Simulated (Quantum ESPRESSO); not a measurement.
## Hf: heat capacity C_V against temperature, fitted and tested on a withheld row

This is not the structure that Hf takes at ambient pressure and room temperature (hexagonal, No. 194); it is a model or a phase of other conditions.

System: Hf, 1 Hf in the cell, space group Fm-3m. Cell as run: a = 3.072, b = 3.072, c = 3.072 Å, angles 60.0, 60.0, 60.0°, 1 atoms. From the study “Hf (Fm-3m): from the cell to the phonon bands”.

Method: DFT LDA, scalar-relativistic, plane waves, PseudoDojo norm-conserving pseudopotentials (Quantum ESPRESSO 7.5). Settings shared by all rows: cutoff 64 Ry, 16×16×16 k-mesh, Marzari-Vanderbilt occupations, smearing width 0.02 Ry, 4×4×4 q-mesh, acoustic sum rule “crystal”, DOS mesh 18×18×18. These are harmonic frequencies at zero temperature: anharmonic shifts and linewidths and thermal expansion are left out. Spin-orbit coupling is left out, which can matter for the heavy elements here.

Harmonic thermodynamic functions per atom, summed over the density of states scaled to three modes an atom; melting is ignored.

The table, with one value held back:

```
temperature (K)  heat capacity C_V (J/mol-atom/K)
              0                              0.00
             50                             15.41
            100                             21.88
            200                             24.12
            300                                 ?
            400                             24.73
            500                             24.81
            600                             24.85
            700                             24.88
            800                             24.89
            900                             24.90
           1000                             24.91
```

What heat capacity C_V should the row at temperature = 300 K hold? Fit a suitable law to the other rows.

**Law.** At high temperature the harmonic heat capacity approaches 3R as C_V = 3R (1 − Θ²/20T² + b/T⁴), a parabola in 1/T², with Θ the second-moment Debye temperature. Only rows above 0.85 × 3R are used. In symbols, C_V = c0 + c1 w + c2 w², w = 10⁴/T², with heat capacity C_V in J/mol-atom/K.

**Fit.** Least squares on 9 rows gives c0 = 24.9436, c1 = -3.3749 and c2 = 0.31136.

```
temperature (K)         w  computed     fit  computed − fit
            100         1     21.88  21.880           0.000
            200      0.25     24.12  24.119           0.001
            400    0.0625     24.73  24.734          -0.004
            500      0.04     24.81  24.809           0.001
            600  0.027778     24.85  24.850           0.000
            700  0.020408     24.88  24.875           0.005
            800  0.015625     24.89  24.891          -0.001
            900  0.012346     24.90  24.902          -0.002
           1000      0.01     24.91  24.910           0.000
```

The intercept, 24.94, stands against 3R = 24.94 J/(mol K). From the linear term, Θ = √(−20 × 10⁴ c1 / c0) = 164 K.

**Prediction.** At temperature = 300 K, w = 0.11111, so the law predicts 24.572 J/mol-atom/K. The computed value is 24.57 J/mol-atom/K, within one unit of its last digit of the prediction. The row lies between fitted rows, so this is an interpolation. The miss is of the size of the rounding of the printed values.

Wall times in the study that this comes from, which may hold more runs than are used here (LDA, Hf, 1 atom, k-mesh 16×16×16, cutoff 64 Ry), on shared hosts:

| program | run | q-mesh | hardware | wall time |
| --- | --- | --- | --- | --- |
| Quantum ESPRESSO's pw.x | SCF | – | 4 MPI ranks of Intel Xeon at 2.70GHz | 10 s |
| Quantum ESPRESSO's ph.x | phonons by linear response | 4×4×4 | 4 MPI ranks of Intel Xeon at 2.70GHz | 40 min |
| Quantum ESPRESSO's matdyn.x | phonon density of states | 4×4×4 | 1 thread of Intel Xeon at 2.70GHz | 3.8 s |

Each time is that of one step. Some steps read the files of earlier runs, which need not all be listed here.

[Host names and launcher messages were left out of these logs when they were recorded.]

[Logs are printed without paths, hosts, clocks, repeated set-up lines and the standing remarks that a program may print on its own settings, such as how far it seeks lower states.]

[Hosts, paths, dates, database ids (printed as entryN), source tags and the programs' standing remarks are cut or masked in the printed files.]
